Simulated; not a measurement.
# The complex V_N-Be_Ga in GaN (F-43m) at charge 0, part 2 of 2

How does the lattice of GaN (F-43m) respond to V_N-Be_Ga at charge 0, and which states lie at the filling edge? The model is a cell of 54 host atoms with 1 site emptied and Be put on another atom's site.

Plane-wave PAW DFT, r2SCAN; relaxation and single points of a defect supercell.

So far: Starting point; Relaxation, r2SCAN.

## 3. Single point on the relaxed structure

Level of this step: plane-wave PAW DFT, r2SCAN; single point of a neutral defect supercell on the structure relaxed with r2SCAN; PAW set soft_1.

This run also reports how far each state near the gap is spread.

The input, q0.point/input.yaml:

```yaml
crystal:
  checkpoint: "../q0.relax.run"
  host: checkpoint
basis:
  ecutwfc: 500
  xc_grid: 2
hamiltonian:
  xc: r2scan
  pseudopotentials: { kind: paw, paw: { folder: soft_1 } }
kpoints:
  mp_grid: { grid: [2, 2, 2], shift: [0.5, 0.5, 0.5] }
scf:
  occupations: { method: fixed }
  max_iter: 80
output:
  forces: true
  eigenvalues: true
  charged_corrections:
    epsilon: 6.0
    static_epsilon: 10.56
    defect_position: [0.375, 0.541667, 0.375]
  eigenstates: { localisation: true }
  populations: true
  band_densities: [{ bands: [v1, v1] }, { bands: [c1, c1] }]
  write_density: true
  write_potential: true
  volumetric_format: npy
  elf: true
checkpoint:
  read: "../q0.relax.run"
  write: "../q0.point.run"
  compress: false
  write_wavefunctions: false
  write_every: 100000
```

Started as:

```console
dft run input.yaml --threads 8 --pin off --max-ram 15073MiB --backend cpu --events-out ev --progress --plain --runs-dir out
```

Numbers of over 12 decimals in the logs are rounded to 6 here.

The log of the run:

```text
[...]
crystal.checkpoint: the structure is that of <dir>, a `relax` run, at its step 8: its result, under r2scan at a charge of 0 e; 53 atoms read, 0 with a starting moment; crystal.structure_sha256 for this input is
[...]
Crystal: 53 atoms, lattice volume = 614.353 Å³
Basis set: ecut = 500 eV, 15593 PW (Γ), exchange–correlation on 144×144×144 points (8 copies of the dense FFT grid, shifted against one another)
Bands: 288, of which v1, the nominal top of the filled ones, is band 235 counted from 1 (234 counted from 0)
Symmetry: 1 space group operations
[...]
k-points: 4 of 8 (time reversal used)
[...]
SCF iter   1: F=—  HF=-108678.301837 eV  |F-HF|=—  |Δ(HF+E_count)|=         —  Δρ=1.71e-6  dr2=3.36e-8  dr2_τ=2.62e-10  ethr=2.26e-11  ⟨swp⟩=3.0  Hψ=2844  notcnv=0
[...]
SCF iter   2: F=-108678.301837 eV  HF=-108678.301837 eV  |F-HF|=2.91e-10  |Δ(HF+E_count)|=   2.24e-9  Δρ=1.18e-6  dr2=1.56e-8  dr2_τ=1.28e-10  ethr=7.15e-12  ⟨swp⟩=6.0  Hψ=5242  notcnv=0
SCF 1 converged in 2 iterations: F = -108678.301837 eV  dr2 = 1.56e-8
[...]
SCF converged after 2 iterations
Free energy (F): -108678.301837 eV
[...]
Internal energy: -108678.301837 eV  (E = F + TS)
E sigma→0 (E₀):  -108678.301837 eV
Fermi energy:    9.200890 eV
[...]
--- Forces (eV/Å), atoms counted from 1 ---
  atom   1  Ga    -0.00009803    -0.00031166     0.00037011
  atom   2  N     -0.00040837     0.00041618    -0.00039828
  [... 13 atoms left out ...]
  atom  16  N     -0.00016576     0.00047252     0.00020989
  [... 10 atoms left out ...]
  atom  27  Ga    -0.00107058    -0.00092166    -0.00106791
  atom  28  Ga    -0.00026491     0.00035244    -0.00058503
  [... 2 atoms left out ...]
  atom  31  N      0.00019868     0.00027503    -0.00010809
  atom  32  Be     0.00056340    -0.00080569     0.00096098
  atom  33  N     -0.00042354    -0.00036998    -0.00080316
  atom  34  Ga    -0.00013083     0.00055667     0.00094357
  [... 9 atoms left out ...]
  atom  44  Ga    -0.00096517     0.00067113     0.00102956
  [... 3 atoms left out ...]
  atom  48  Ga    -0.00018061    -0.00075142     0.00015804
  [... 1 atom left out ...]
  atom  50  Ga     0.00012860    -0.00002491     0.00034862
  [... 3 atoms left out ...]
  max |Σ_I F_I| component: 2.62e-3 eV/Å
--- Band table (eV) ---
[...]
[... further k-points left out ...]
--- Löwdin populations: 53 sites ---
  site symbol       q [e]
     0     Ga     12.1659
     1      N      5.8078
  [... 13 atoms left out ...]
    15      N      6.0103
  [... 10 atoms left out ...]
    26     Ga     12.3811
    27     Ga     12.3792
  [... 2 atoms left out ...]
    30      N      6.0103
    31     Be      0.4353
    32      N      6.0104
    33     Ga     12.1779
  [... 9 atoms left out ...]
    43     Ga     12.3794
  [... 3 atoms left out ...]
    47     Ga     12.1779
  [... 1 atom left out ...]
    49     Ga     12.1779
  [... 3 atoms left out ...]
  spilling = 0.002051 (of n_electrons = 470.000000)
--- Band densities, each state counted as filled ---
  window                                       electrons  max residual (eV)  cut levels
  bands: [v1, v1]                               2.000000             1.6e-9           0
  bands: [c1, c1]                               2.000000             3.0e-5           0
```

Elapsed: 28 s, on 8 threads of Arm Neoverse V2, shared host; peak memory 4.3 GiB; 3.5 min of CPU time.

From eigenstates.tsv, first k-point; energies on the run's zero. The participation number counts the atoms that a state is spread over, of 53; bands count from 0.

```csv
spin,band,energy (eV),occupation,participation,largest share on,share
both,229,8.336,2.00,29.8,N16,0.07
both,230,8.499,2.00,32.2,N33,0.06
both,231,8.505,2.00,31.4,N33,0.06
both,232,8.803,2.00,21.0,Ga28,0.11
both,233,8.925,2.00,29.1,N18,0.06
both,234,8.930,2.00,35.5,N6,0.04
both,235,11.958,0.00,34.5,Ga27,0.10
both,236,12.557,0.00,20.3,Ga27,0.16
both,237,12.711,0.00,9.5,Ga28,0.20
both,238,13.689,0.00,46.4,Ga27,0.04
both,239,13.784,0.00,48.6,Ga46,0.03
```

Under r2SCAN at the first k-point of a 2×2×2 shifted mesh, the highest filled state is spread over 35 of 53 atoms, and the lowest empty one, 3.03 eV above it, is spread over 34 of 53 atoms.

Löwdin populations of the atoms near the centre, and their excess over far atoms of the same element, which can also hold differences between inequivalent host sites (the log counts sites from 0):

```csv
atom,distance from the centre (Å),electrons,excess
Be32,1.41,0.435,-
N33,2.34,6.010,0.206
N31,2.35,6.010,0.206
N16,2.36,6.010,0.206
Ga44,2.41,12.379,0.213
Ga28,2.41,12.379,0.212
Ga27,2.42,12.381,0.214
Ga50,3.27,12.178,0.011
```

Smooth density of the highest filled band in the bc plane at fractional x = 0.375, through the centre, with atoms of Ga and N within 0.45 Å of it.

Ten steps, logarithmic in the rise over the least value, from '_' (0.000 Å⁻³) to '@' (0.074 Å⁻³), each cell a mean:
```
--......::::....--==--======--..__..::____..::::....--
----..__________::--------::::__________________..::--
**++--__________::==++++==::..____......________..==++
####++............==****++--..__..::----..______..--**
##%%##======----::--++####++::..__::--==--==--..__::==
==**++%%%%**++======++**##**--..____::--++##**--..__::
__::**@@@@##==::::--++##%%##==::______::==##**++::____
....--**##++--==++::::==****++--....____..--====::..::
::....::--::::++**++++==::----::..::::____..::::..__::
..__..____::++##########++::......__..________________
::..::..__--**##@@@@@@%%##++::__......__________..::::
++--====::--**%%@@@@@@@@%%**==::::----::::::....::--++
####**%%**::++%%@@@@@@@@%%##**==::--++++==++==::::==**
##%%##@@@@++==##@@@@@@@@%%##**++----++##**%%##==::--++
++****##@@##--++##@@@@@@%%##**++==--==****####++--::--
--====--****====****%%@@%%##**++==------==++++==------
--::::..--====--==++##%%%%##**++==--::::--------::..--
......____::--==--..==++**++==----------::::::....____
::::..____..::--====--::::--::::::--==++==::..______..
--==--..______..::==****==::____..--**##**--..______..
--++++==--..____..--++##%%++--....::++##**==--::____..
--==++**++--..__::==++**####==::....::==++%%##==::....
..--++****==::....==**##%%**==--..__..::++####++--..__
....::======::..----==++**++==::..::..__::==++==--::--
```
Columns run along b (9.5 Å), rows up along c (9.5 Å). Atoms in or near the plane, at fractional coordinates: Ga at (0.00, 0.00), N at (0.09, 0.08), Ga at (0.00, 0.33), N at (0.08, 0.42), Ga at (0.00, 0.67), N at (0.08, 0.75), Ga at (0.34, 0.00), N at (0.42, 0.09), Ga at (0.33, 0.34), Ga at (0.33, 0.66), N at (0.42, 0.75), Ga at (0.67, 0.01), N at (0.75, 0.10), N at (0.75, 0.41) and more.

Smooth density of the lowest empty band in the bc plane at fractional x = 0.375, through the centre, with atoms of Ga and N within 0.45 Å of it.

Ten even steps from '0' (-0.005 Å⁻³) to '9' (0.070 Å⁻³), each cell a mean:
```
000000010011111000000000110
110000001112111100000000111
100000000011111100000000111
100000000011111100000000011
111210000123211100011100001
014631000156310000011100000
012431111125520000001100000
000110121211110000000000000
000001340043100000000000000
000011367676310000000000000
000011247998521100000000000
111001234566421100000000001
122201233332221100011100011
113520245532111000011210011
001321135763211000000110000
000111110376421111000010000
000000011157531111000000000
000000001234432111000000000
000000000011121111000000000
000000000122101100000000000
011100000147410000011110000
011210000024420000012310000
001110011112310000001210010
000000000111110000000000110
```
Columns run along b (9.5 Å), rows up along c (9.5 Å). Atoms in or near the plane, at fractional coordinates: Ga at (0.00, 0.00), N at (0.09, 0.08), Ga at (0.00, 0.33), N at (0.08, 0.42), Ga at (0.00, 0.67), N at (0.08, 0.75), Ga at (0.34, 0.00), N at (0.42, 0.09), Ga at (0.33, 0.34), Ga at (0.33, 0.66), N at (0.42, 0.75), Ga at (0.67, 0.01), N at (0.75, 0.10), N at (0.75, 0.41) and more.

Valence density in the bc plane at fractional x = 0.375, through the centre, with atoms of Ga and N within 0.45 Å of it. It is the smooth field of the valence electrons, not physical close to the nuclei.

Ten steps, logarithmic in the rise over the least value, from '0' (0 e/Å³) to '9' (14 e/Å³), each cell a mean:
```
963222258963211248863211258
553100124653100123543100124
333100012332100012333100012
344310002344310012344310012
456531112456531112456531112
356653222356653222356653222
345554344345654344345654355
743333479743443368743333479
852222369963222258963222258
642100135753100125653100124
332100012332100012332100012
344310001111000002344210012
456532111111000002456531112
356653222211000001466643222
345554456421000001346654345
743333479842000000134443368
963222258963100000112222258
653100124543100001221111124
333100012333200001333210012
344310002344310002455421002
356532112456532112466642112
356653222356653222356653222
345654345345554355445554345
743443368743333369843333369
```
Columns run along b (9.5 Å), rows up along c (9.5 Å). Atoms in or near the plane, at fractional coordinates: Ga at (0.00, 0.00), N at (0.09, 0.08), Ga at (0.00, 0.33), N at (0.08, 0.42), Ga at (0.00, 0.67), N at (0.08, 0.75), Ga at (0.34, 0.00), N at (0.42, 0.09), Ga at (0.33, 0.34), Ga at (0.33, 0.66), N at (0.42, 0.75), Ga at (0.67, 0.01), N at (0.75, 0.10), N at (0.75, 0.41) and more.

From the caveats of place-levels on the r2SCAN run of this state at a 2×2×2 shifted mesh, each cut to its opening words:

- charge 0: the far atoms show a dipole or second moment of the defect's charge, for which the correction takes or leaves out 0.092 eV: further moments aren't read, and [...]
- charge 0: its displacements don't fall off away from the defect: farther atoms stand 0.018 Å off the host's places

## 4. Results

```json
{
  "charge": "0",
  "total moment": "none, the run has no spin polarisation",
  "energy gained in the first finished relaxation of this state as set up": "2.47 eV, from the randomly displaced start",
  "largest displacement from the ideal sites": "0.43 Å",
  "atoms nearest to the centre": "Be 1.41, N 2.34, N 2.35, N 2.36, Ga 2.41, Ga 2.41, Ga 2.42 Å",
  "highest filled state at the first k-point": "spread over 35 of 53 atoms",
  "lowest empty state at the first k-point": "3.03 eV above it, spread over 34 of 53 atoms"
}
```

**Reading.** At charge 0 the cell relaxes by 2.47 eV from its start (a figure that depends in part on that start) in its first finished relaxation; after the last one (r2SCAN) atoms stand up to 0.43 Å from the ideal sites; at the first k-point the highest filled state is spread over 35 of 53 atoms and the lowest empty one lies 3.03 eV above it. place-levels (r2SCAN) holds charge 0 at 0 μB (lowest) and 2 μB (2.36 eV over the lowest), and puts (+1/0) at 0.37 eV and (0/−1) at 2.42 eV (with band filling) above the valence top, with a gap of 2.17 eV. The energy fell by 2.467 eV from the randomly displaced start; against the sites as typed, Be32 ends farthest off, by 0.43 Å, once the mean shift is taken out. Keep in mind: r2SCAN makes the gap too small and tends to spread out bound carriers.

[Logs are printed without paths, hosts, clocks, repeated set-up lines and the standing remarks that a program may print on its own settings, such as how far it seeks lower states.]

[Hosts, paths, dates, database ids (printed as entryN), source tags and the programs' standing remarks are cut or masked in the printed files.]

[A defect's name tells the site on which it was built; relaxed atoms can leave that site.]

[For some hosts the program warned that the k-mesh of the response run may be too coarse for force constants and the static dielectric constant; such warnings are not shown here.]
